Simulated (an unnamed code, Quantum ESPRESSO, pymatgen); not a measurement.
## B2Pd5: a ladder of relaxations against experiment

A determination of B2Pd5 (Powder Diffraction 16 98 2001; from the Crystallography Open Database) has the symmetry C2/c by its coordinates and, in the standard setting, a = 12.7759 Å, b = 4.9497 Å, c = 5.4704 Å, β = 97.05°; the temperature isn't stated. Of 1 other database entry left by a screen for date, conditions and known doubts (one for each paper, copies merged, outliers from papers on other subjects dropped), 1 agrees within 0.3 % on the edges; its volume differs by +0.2 %. The calculations give a static lattice, without the thermal and zero-point expansion that the measured cell holds, so a cell somewhat smaller than measured can be the better one. How near does each level of theory come, and at what cost?

Method: plane-wave DFT, scalar-relativistic, without spin-orbit coupling; levels PBEsol, r2SCAN, LDA and PBEsol-D3(BJ), program as each step says, in the unnamed code.

## 1. Set-up

Symmetry: C2/c, No. 15, monoclinic system. The conventional cell has a = 12.776 Å, b = 4.950 Å, c = 5.470 Å, α = 90.00°, β = 97.05°, γ = 90.00°. Nearest to B lie 7 Pd at 2.17 to 2.60 Å. Nearest to Pd lie 3 B at 2.18 to 2.60 Å. Nearest to Pd lie 2 B at 2.18 Å. Pd has 4 B at 2.17 to 2.18 Å nearest. Farther neighbours are not listed.

## 2. PBEsol, the base run

The work starts with PBEsol at the base settings of this series. The cutoff is 420 eV.

Contents of input.yaml:

```yaml
crystal:
  lattice:
    - [6.38795, -2.47485, 0.0]
    - [6.38795, 2.47485, 0.0]
    - [-0.6713172882, 0.0, 5.4290523352]
  atoms:
    - { symbol: B, position: [0.795, 0.417, 0.077] }
    - { symbol: B, position: [0.583, 0.205, 0.423] }
    - { symbol: B, position: [0.205, 0.583, 0.923] }
    - { symbol: B, position: [0.417, 0.795, 0.577] }
    - { symbol: Pd, position: [0.6401, 0.7853, 0.3138] }
    - { symbol: Pd, position: [0.2147, 0.3599, 0.1862] }
    - { symbol: Pd, position: [0.3599, 0.2147, 0.6862] }
    - { symbol: Pd, position: [0.7853, 0.6401, 0.8138] }
    - { symbol: Pd, position: [0.0006, 0.191, 0.4213] }
    - { symbol: Pd, position: [0.809, 0.9994, 0.0787] }
    - { symbol: Pd, position: [0.9994, 0.809, 0.5787] }
    - { symbol: Pd, position: [0.191, 0.0006, 0.9213] }
    - { symbol: Pd, position: [0.4273, 0.5727, 0.25] }
    - { symbol: Pd, position: [0.5727, 0.4273, 0.75] }
kpoints:
  mp_grid: { grid: [7, 7, 6] }
scf:
  occupations: { method: fermi_dirac, width: 0.05 }
hamiltonian:
  xc: pbesol
  pseudopotentials: { kind: paw }
relax:
  f_tol: 0.01
  max_steps: 60
  cell: { stress_tol: 0.02 }
output:
  forces: true
  stress: true
```

Started as:

```
> dft run input.yaml --threads 4 --pin off --max-ram 8192MiB --backend cpu --events-out ev --progress --plain --runs-dir out
```

Numbers of over 12 decimals in the logs are rounded to 6 here.

The program printed:

```text
Engine: dft, aarch64-unknown-linux-gnu
Pseudopotentials: kind: paw
Pseudopotential: B, paw, valence charge 3, recommended cutoff 420 eV (normal), B.paw
Pseudopotential: Pd, paw, valence charge 18, recommended cutoff 420 eV (normal), Pd.paw
Functional definition: PBEsol
  exchange = pbesol_x
  correlation = pbesol_c
Crystal: 14 atoms, lattice volume = 171.658 Å³
Basis set: ecut = 420 eV, 3381 PW (Γ), exchange–correlation on 96×96×80 points (8 copies of the dense FFT grid, shifted against one another)
Bands: 116, of which v1, the nominal top of the filled ones, is band 96 counted from 1 (95 counted from 0)
Symmetry: 4 space group operations
Space group: C2/c (ITA 15), of the structure as read, at distance tolerance 5.6e-5 Å
k-points: 88 of 294
Non-local potential: B, projectors of the file, l = 0: 2, l = 1: 2, l = 2: 1
Non-local potential: Pd, projectors of the file, l = 0: 2, l = 1: 2, l = 2: 2, l = 3: 1
PAW form: soft (Blöchl's): semilocal exchange-correlation on the pseudo side does not see the compensation charge
PAW frozen core: B, regenerated for the run's functional, and the local potential with it (the file was generated under x = pbe(κ = 0.804, μ = 0.219515), c = pbe(β = 0.066725))
PAW frozen core: Pd, regenerated for the run's functional, and the local potential with it (the file was generated under x = pbe(κ = 0.804, μ = 0.219515), c = pbe(β = 0.066725))
PAW one-centre angular grid: B, 110 points (default); XC on 64 Gauss nodes
PAW one-centre angular grid: Pd, 590 points (default); XC on 64 Gauss nodes
Initial density: superposition of atomic densities (neutral atoms: chi_scale 0, normalization atom), corrected by the library's trained network
Initial wavefunctions: pseudopotential atomic-orbital guess
Functional: x = pbesol(κ = 0.804, μ = 0.123457), c = pbesol(β = 0.046)
SCF iter   1: F=—  HF=-69681.231957 eV  |F-HF|=—  |Δ(HF+E_count)|=         —  Δρ=1.08e-2  dr2=1.63e-1  ethr=1.77e-3  ⟨swp⟩=5.2  Hψ=35749  notcnv=0  defer=770
preconditioner: auto → Kerker (q_TF=auto, 2.780 Å⁻¹)  [metal: Δε(μ)=0.015 eV  Ē_g=8.529 eV  σ=0.050 eV  W_gap=0.08  n_scr=58 (ndim 8)  ℏωp=30.0 eV  f_vac=0.000  D(μ)=5.00/eV (n_scr^D=32)]
SCF iter   2: F=—  HF=-69681.197764 eV  |F-HF|=—  |Δ(HF+E_count)|=   3.42e-2  Δρ=4.56e-3  dr2=2.98e-2  ethr=8.51e-5  ⟨swp⟩=3.0  Hψ=17219  notcnv=0  defer=827
SCF iter   3: F=—  HF=-69681.190681 eV  |F-HF|=—  |Δ(HF+E_count)|=   7.08e-3  Δρ=9.12e-4  dr2=1.70e-3  ethr=1.55e-5  ⟨swp⟩=2.0  Hψ=13125  notcnv=0  defer=827
SCF iter   4: F=—  HF=-69681.190418 eV  |F-HF|=—  |Δ(HF+E_count)|=   2.63e-4  Δρ=1.73e-4  dr2=1.46e-4  ethr=8.86e-7  ⟨swp⟩=2.1  Hψ=14039  notcnv=0  defer=827
SCF iter   5: F=—  HF=-69681.190379 eV  |F-HF|=—  |Δ(HF+E_count)|=   3.88e-5  Δρ=4.60e-5  dr2=1.22e-5  ethr=7.58e-8  ⟨swp⟩=2.1  Hψ=14136  notcnv=0  defer=827
SCF iter   6: F=—  HF=-69681.190395 eV  |F-HF|=—  |Δ(HF+E_count)|=   1.54e-5  Δρ=1.34e-5  dr2=7.82e-7  ethr=6.38e-9  ⟨swp⟩=2.3  Hψ=15001  notcnv=0  defer=827
SCF iter   7: F=-69681.190394 eV  HF=-69681.190394 eV  |F-HF|=4.12e-8  |Δ(HF+E_count)|=   1.04e-7  Δρ=4.73e-6  dr2=5.50e-8  ethr=5.21e-11  ⟨swp⟩=4.0  Hψ=30657  notcnv=0
SCF 1 converged in 7 iterations: F = -69681.190394 eV  dr2 = 5.50e-8
  greatest PAW one-centre occupation: 0.999 electrons in one spin orbital (limit 2), on the Pd atom at site 11 (counted from 0), in its partial waves of l = 0
relax step   1: F+E_penalty+E_count = -69681.19039444 eV  Δ(F+E_penalty+E_count) = +0.000e0 eV  max|allowed force component| = 7.185e-1 eV/Å  Δτ_max = 0.0000 Å  P = -2.197 GPa  Ω = 171.658 Å³  (7 SCF iters, dr2 threshold 1.00e-7 eV, accepted)
[...]
relax step   2: F+E_penalty+E_count = -69681.32642930 eV  Δ(F+E_penalty+E_count) = -1.360e-1 eV  max|allowed force component| = 4.136e-1 eV/Å  Δτ_max = 0.0473 Å  P = +1.006 GPa  Ω = 169.094 Å³  energy of the carried Pulay correction = +1.507e-3 eV  (6 SCF iters, dr2 threshold 1.40e-6 eV, accepted)
[...]
relax step   3: F+E_penalty+E_count = -69681.40175680 eV  Δ(F+E_penalty+E_count) = -7.533e-2 eV  max|allowed force component| = 1.235e-1 eV/Å  Δτ_max = 0.0526 Å  P = -0.064 GPa  Ω = 170.027 Å³  energy of the carried Pulay correction = +9.563e-4 eV  (6 SCF iters, dr2 threshold 1.40e-6 eV, accepted)
[...]
relax step   4: F+E_penalty+E_count = -69681.41326631 eV  Δ(F+E_penalty+E_count) = -1.151e-2 eV  max|allowed force component| = 1.949e-2 eV/Å  Δτ_max = 0.0267 Å  P = -0.065 GPa  Ω = 169.991 Å³  energy of the carried Pulay correction = +9.774e-4 eV  (6 SCF iters, dr2 threshold 9.53e-7 eV, accepted)
[...]
relax step   5: F+E_penalty+E_count = -69681.41374729 eV  Δ(F+E_penalty+E_count) = -4.810e-4 eV  max|allowed force component| = 1.256e-2 eV/Å  Δτ_max = 0.0068 Å  P = +0.047 GPa  Ω = 169.956 Å³  energy of the carried Pulay correction = +9.981e-4 eV  (6 SCF iters, dr2 threshold 6.14e-8 eV, accepted)
[...]
relax step   6: F+E_penalty+E_count = -69681.41380799 eV  Δ(F+E_penalty+E_count) = -6.069e-5 eV  max|allowed force component| = 2.678e-3 eV/Å  Δτ_max = 0.0021 Å  P = -0.008 GPa  Ω = 169.974 Å³  energy of the carried Pulay correction = +9.876e-4 eV  (6 SCF iters, dr2 threshold 1.09e-8 eV, accepted)
[...]
relax step   7: F+E_penalty+E_count = -69681.41287281 eV  Δ(F+E_penalty+E_count) = +9.352e-4 eV  max|allowed force component| = 2.604e-3 eV/Å  Δτ_max = 0.0000 Å  P = -0.006 GPa  Ω = 169.974 Å³  stress off target by 1.84e-2 GPa  SCF on the basis re-selected at this cell (its energy is not comparable with the rows above)  (10 SCF iters)
basis re-selected at this cell: Δ(F+E_penalty+E_count) = +9.352e-4 eV, ΔP = +0.002 GPa vs the last step (what re-selecting the basis moved, of the pressure what is left beyond the Pulay correction that the steps carried, after the strain that the cell walked since its last selection, with what the two solves' SCF thresholds leave and, on support functions, any second-order correction that the steps lacked; it is no m [...]
SCF converged after 10 iterations
Free energy (F): -69681.412873 eV
Harris-Foulkes:  -69681.412873 eV  (|F-HF|=2.91e-11)
Internal energy: -69681.373531 eV  (E = F + TS)
E sigma→0 (E₀):  -69681.393202 eV
Entropy (-TS):   -0.039342 eV (-2.810 meV/atom)
Fermi energy:    19.351967 eV
--- Per-component energies (eV) ---
  E_band       = -1415.643201
  E_kinetic    = 5323.167702
  E_local      = -18534.262556  (includes V_loc(G=0)·N_el)
  E_nonlocal   = 2236.697607
  E_hartree    = 7567.088041
  E_xc         = -1809.096920
  E_vxc        = -2270.203713  (∫ρ·V_xc dr)
  E_paw        = -37149.208448  (= ΣΔE_a)
  E_vpaw       = -3305.220323  (= ΣTr[D̂ρ^β])
  E_aug_tail   = 0.002000  (compensation charges beyond the density's cutoff)
  E_ewald      = -27318.845042
  E_core_change = 3.084085  (= ΣΔE_core)
  E_smearing   = -0.039342  (= −TS)
  E_closure    = 0.000000  (closes the sum)
  Σ components = -69681.412873   (vs F -69681.412873, Δ=0.00e0)
--- Forces (eV/Å), atoms counted from 1 ---
  atom   1  B      0.00041491     0.00150038     0.00042778
  atom   2  B     -0.00041491     0.00150038    -0.00042778
  atom   3  B     -0.00041491    -0.00150038    -0.00042778
  atom   4  B      0.00041491    -0.00150038     0.00042778
  atom   5  Pd    -0.00260386    -0.00077607     0.00045501
  atom   6  Pd     0.00260386    -0.00077607    -0.00045501
  atom   7  Pd     0.00260386     0.00077607    -0.00045501
  atom   8  Pd    -0.00260386     0.00077607     0.00045501
  atom   9  Pd    -0.00067792    -0.00044477     0.00020215
  atom  10  Pd     0.00067792    -0.00044477    -0.00020215
  atom  11  Pd     0.00067792     0.00044477    -0.00020215
  atom  12  Pd    -0.00067792     0.00044477     0.00020215
  atom  13  Pd     0.00000000     0.00134211     0.00000000
  atom  14  Pd    -0.00000000    -0.00134211    -0.00000000
  max |Σ_I F_I| component: 0.00e0 eV/Å
--- Stress (GPa, compression-positive) ---
       -0.017946      -0.000000      -0.001469
       -0.000000       0.014824      -0.000000
       -0.001469      -0.000000      -0.013743
  P = ⅓ Tr σ = -0.0056 GPa (-0.056 kbar)
--- Relaxed structure (6 steps of the walk, 6 accepted, 1 SCFs on fresh bases) ---
  F+E_penalty+E_count = -69681.41287281 eV   max|allowed force component| = 2.604e-3 eV/Å   (the final SCF, on the basis selected at the relaxed cell)
  cell:  # Å, volume = 169.9739 Å³
    - [6.359336, -2.468891, -0.00872694]
    - [6.359336, 2.468891, -0.00872694]
    - [-0.675727, 0, 5.413932]
  atoms:
    - { symbol: B, position: [0.817067, 0.411545, 0.078447] }
    - { symbol: B, position: [0.588455, 0.182933, 0.421553] }
    - { symbol: B, position: [0.182933, 0.588455, 0.921553] }
    - { symbol: B, position: [0.411545, 0.817067, 0.578447] }
    - { symbol: Pd, position: [0.640512, 0.785779, 0.313420] }
    - { symbol: Pd, position: [0.214221, 0.359488, 0.186580] }
    - { symbol: Pd, position: [0.359488, 0.214221, 0.686580] }
    - { symbol: Pd, position: [0.785779, 0.640512, 0.813420] }
    - { symbol: Pd, position: [0.000786944, 0.190373, 0.420361] }
    - { symbol: Pd, position: [0.809627, 0.999213, 0.079639] }
    - { symbol: Pd, position: [0.999213, 0.809627, 0.579639] }
    - { symbol: Pd, position: [0.190373, 0.000786944, 0.920361] }
    - { symbol: Pd, position: [0.427552, 0.572448, 0.250000] }
    - { symbol: Pd, position: [0.572448, 0.427552, 0.75] }
```

Elapsed: 2.1 min, on 4 threads of Arm Neoverse V2, shared host; peak memory 1.5 GiB; 8.3 min of CPU time.

The PAW files were generated with PBE; the program regenerates their frozen core and local potential for this functional.

Step by step:

```csv
step,energy less that of the first step (eV),largest force component (eV/Å),pressure (GPa),volume (Å³)
1,0.0000,0.7185,-2.20,171.66
2,-0.1360,0.4136,1.01,169.09
3,-0.2114,0.1235,-0.06,170.03
4,-0.2229,0.0195,-0.06,169.99
5,-0.2234,0.0126,0.05,169.96
6,-0.2234,0.0027,-0.01,169.97
7*,-0.2225,0.0026,-0.01,169.97
```

Relaxation steps marked * repeat the geometry before them on a plane-wave basis chosen anew for their cell, so energy and pressure can jump there.

Forces are held to the 4 operations that the run works with; a distortion that breaks them can't arise in this run.

```csv
cell as run,before,after,change
a (Å),6.851,6.822,-0.4 %
b (Å),6.851,6.822,-0.4 %
c (Å),5.470,5.456,-0.3 %
α (°),96.57,96.70,+0.1 %
β (°),96.57,96.70,+0.1 %
γ (°),42.36,42.44,+0.2 %
volume (Å³/atom),12.26,12.14,-1.0 %
```

The atoms that moved most (Å, as changes of fractional coordinates times the final cell):

```csv
atom,dx,dy,dz,length
B1,0.105,-0.068,0.008,0.125
B4,0.105,0.068,0.008,0.125
B3,-0.105,0.068,-0.008,0.125
B2,-0.105,-0.068,-0.008,0.125
Pd8,0.006,0.000,-0.002,0.006
Pd5,0.006,0.000,-0.002,0.006
Pd7,-0.006,0.000,0.002,0.006
Pd6,-0.006,0.000,0.002,0.006
```

The relaxed structure:

```xyz
14
Lattice="6.3593 -2.4689 -0.0087 6.3593 2.4689 -0.0087 -0.6757 0.0000 5.4139" Properties=species:S:1:pos:R:3 pbc="T T T"
B     7.7601   -1.0012    0.4140
B     4.6207   -1.0012    2.2755
B     4.2828    1.0012    4.9825
B     7.4223    1.0012    3.1209
Pd    8.8585    0.3587    1.6844
Pd    3.5223    0.3587    1.0051
Pd    3.1845   -0.3587    3.7121
Pd    8.5206   -0.3587    4.3914
Pd    0.9316    0.4681    2.2741
Pd   11.4492    0.4681    0.4154
Pd   11.1113   -0.4681    3.1223
Pd    0.5937   -0.4681    4.9811
Pd    6.1904    0.3577    1.3448
Pd    5.8525   -0.3577    4.0517
```

Conventional cell: a = 12.7187 Å (-0.45 %), b = 4.9378 Å (-0.24 %), c = 5.4559 Å (-0.26 %), β = 97.19° (+0.14°); volume 12.141 Å³ an atom.

PBEsol: volume error -1.0 %.

## 3. r2SCAN

The meta-GGA r2SCAN adds the kinetic-energy density and is more flexible than a GGA; it wants a higher cutoff. The cutoff is 500 eV.

Edit input.yaml of step 2 so:

```diff
@@ -25,3 +25,3 @@
 hamiltonian:
-  xc: pbesol
+  xc: r2scan
   pseudopotentials: { kind: paw }
```

The program printed:

```text
[...]
Crystal: 14 atoms, lattice volume = 171.658 Å³
Basis set: ecut = 500 eV, 4347 PW (Γ), exchange–correlation on 200×200×160 points (64 copies of the dense FFT grid, shifted against one another)
Bands: 116, of which v1, the nominal top of the filled ones, is band 96 counted from 1 (95 counted from 0)
Symmetry: 4 space group operations
[...]
k-points: 88 of 294
[...]
- { symbol: Pd, position: [0.358615, 0.216919, 0.685083] }
    - { symbol: Pd, position: [0.783081, 0.641385, 0.814917] }
    - { symbol: Pd, position: [0.00419011, 0.187810, 0.419443] }
    - { symbol: Pd, position: [0.812190, 0.995810, 0.080557] }
    - { symbol: Pd, position: [0.995810, 0.812190, 0.580557] }
    - { symbol: Pd, position: [0.187810, 0.00419011, 0.919443] }
    - { symbol: Pd, position: [0.430447, 0.569553, 0.250000] }
    - { symbol: Pd, position: [0.569553, 0.430447, 0.750000] }
[key lines of the parts left out:]
SCF converged after 5 iterations
Free energy (F): -70487.416538 eV
Fermi energy:    18.793777 eV
P = ⅓ Tr σ = -0.0010 GPa (-0.010 kbar)
```

Run time: 5.6 min. Hardware: 4 threads; peak memory 2.3 GiB; 22 min of CPU time.

The PAW files were generated with PBE; the program regenerates their frozen core for this functional.

Conventional cell: a = 12.8534 Å (+0.61 %), b = 4.9659 Å (+0.33 %), c = 5.4896 Å (+0.35 %), β = 97.13° (+0.08°); volume 12.417 Å³ an atom.

r2SCAN: volume error +1.3 %, against -1.0 % for PBEsol; the edges move by 1.06 % at most.

## 4. PBEsol, fixed cell

Holding the measured cell shows how hard the functional pushes on it, and relaxing the atoms shows whether the given positions are at rest.

Edit input.yaml of step 3 so:

```diff
@@ -25,3 +25,3 @@
 hamiltonian:
-  xc: r2scan
+  xc: pbesol
   pseudopotentials: { kind: paw }
@@ -30,3 +30,2 @@
   max_steps: 60
-  cell: { stress_tol: 0.02 }
 output:
```

The program printed:

```text
[...]
- { symbol: Pd, position: [0.359385, 0.214968, 0.686073] }
    - { symbol: Pd, position: [0.785032, 0.640615, 0.813927] }
    - { symbol: Pd, position: [0.00188146, 0.189476, 0.419960] }
    - { symbol: Pd, position: [0.810524, 0.998119, 0.080040] }
    - { symbol: Pd, position: [0.998119, 0.810524, 0.580040] }
    - { symbol: Pd, position: [0.189476, 0.00188146, 0.919960] }
    - { symbol: Pd, position: [0.428470, 0.571530, 0.250000] }
    - { symbol: Pd, position: [0.571530, 0.428470, 0.750000] }
[key lines of the parts left out:]
SCF converged after 6 iterations
Free energy (F): -69681.401383 eV
Fermi energy:    19.100168 eV
P = ⅓ Tr σ = -2.0867 GPa (-20.867 kbar)
```

The job ended after 74 s (4 threads; peak memory 1.5 GiB; 4.9 min of CPU time).

Fixed cell: the pressure is -2.1 GPa, so this level wants a smaller cell; atoms move by 0.124 Å at most.

## 5. LDA

LDA binds too strongly as a rule, so it should give a small cell.

Edit input.yaml of step 4 so:

```diff
@@ -25,3 +25,3 @@
 hamiltonian:
-  xc: pbesol
+  xc: lda
   pseudopotentials: { kind: paw }
@@ -30,2 +30,3 @@
   max_steps: 60
+  cell: { stress_tol: 0.02 }
 output:
```

The program printed:

```text
[...]
Crystal: 14 atoms, lattice volume = 171.658 Å³
Basis set: ecut = 420 eV, 3381 PW (Γ)
Bands: 116, of which v1, the nominal top of the filled ones, is band 96 counted from 1 (95 counted from 0)
Symmetry: 4 space group operations
[...]
k-points: 88 of 294
[...]
- { symbol: Pd, position: [0.785721, 0.641109, 0.813078] }
    - { symbol: Pd, position: [-3.328800414130473e-5, 0.190977, 0.420946] }
    - { symbol: Pd, position: [0.809023, 1.000033, 0.079054] }
    - { symbol: Pd, position: [1.000033, 0.809023, 0.579054] }
    - { symbol: Pd, position: [0.190977, -3.328800414129779e-5, 0.920946] }
    - { symbol: Pd, position: [0.427077, 0.572923, 0.250000] }
    - { symbol: Pd, position: [0.572923, 0.427077, 0.750000] }
[key lines of the parts left out:]
SCF converged after 9 iterations
Free energy (F): -69049.106113 eV
Fermi energy:    19.798725 eV
P = ⅓ Tr σ = -0.0016 GPa (-0.016 kbar)
```

Elapsed: 2.3 min, on 4 threads; peak memory 1.5 GiB; 9.1 min of CPU time.

Conventional cell: a = 12.6083 Å (-1.31 %), b = 4.9056 Å (-0.89 %), c = 5.4068 Å (-1.16 %), β = 97.23° (+0.18°); volume 11.849 Å³ an atom.

LDA: volume error -3.4 %, against -1.0 % for PBEsol; the edges move by 0.90 % at most.

## 6. PBEsol-D3(BJ)

Semilocal functionals miss long-range dispersion, so an attractive term is added, which should shrink the cell.

Edit input.yaml of step 5 so:

```diff
@@ -25,4 +25,5 @@
 hamiltonian:
-  xc: lda
+  xc: pbesol
   pseudopotentials: { kind: paw }
+  dispersion: d3bj
 relax:
```

The program printed:

```text
[...]
Crystal: 14 atoms, lattice volume = 171.658 Å³
Basis set: ecut = 420 eV, 3381 PW (Γ), exchange–correlation on 96×96×80 points (8 copies of the dense FFT grid, shifted against one another)
Bands: 116, of which v1, the nominal top of the filled ones, is band 96 counted from 1 (95 counted from 0)
Symmetry: 4 space group operations
[...]
k-points: 88 of 294
[...]
- { symbol: Pd, position: [0.359858, 0.212470, 0.687938] }
    - { symbol: Pd, position: [0.787530, 0.640142, 0.812062] }
    - { symbol: Pd, position: [-0.00149152, 0.192302, 0.421617] }
    - { symbol: Pd, position: [0.807698, 1.001492, 0.078383] }
    - { symbol: Pd, position: [1.001492, 0.807698, 0.578383] }
    - { symbol: Pd, position: [0.192302, -0.00149152, 0.921617] }
    - { symbol: Pd, position: [0.425477, 0.574523, 0.250000] }
    - { symbol: Pd, position: [0.574523, 0.425477, 0.750000] }
[key lines of the parts left out:]
SCF converged after 8 iterations
Free energy (F): -69688.525811 eV
Fermi energy:    20.134981 eV
P = ⅓ Tr σ = -0.0002 GPa (-0.002 kbar)
```

The job ended after 2.7 min (4 threads; peak memory 1.5 GiB; 11 min of CPU time).

Conventional cell: a = 12.5702 Å (-1.61 %), b = 4.8954 Å (-1.10 %), c = 5.4047 Å (-1.20 %), β = 97.24° (+0.19°); volume 11.783 Å³ an atom.

PBEsol-D3(BJ): volume error -3.9 %, against -1.0 % for PBEsol; the edges move by 1.17 % at most.

(Continued in part 2 of 2.)

[Logs are printed without paths, hosts, clocks, repeated set-up lines and the standing remarks that a program may print on its own settings, such as how far it seeks lower states.]

[Hosts, paths, dates, database ids (printed as entryN), source tags and the programs' standing remarks are cut or masked in the printed files.]

[Quantum ESPRESSO's closing line is left out.]

[This study's Quantum ESPRESSO runs used version 7.5.]
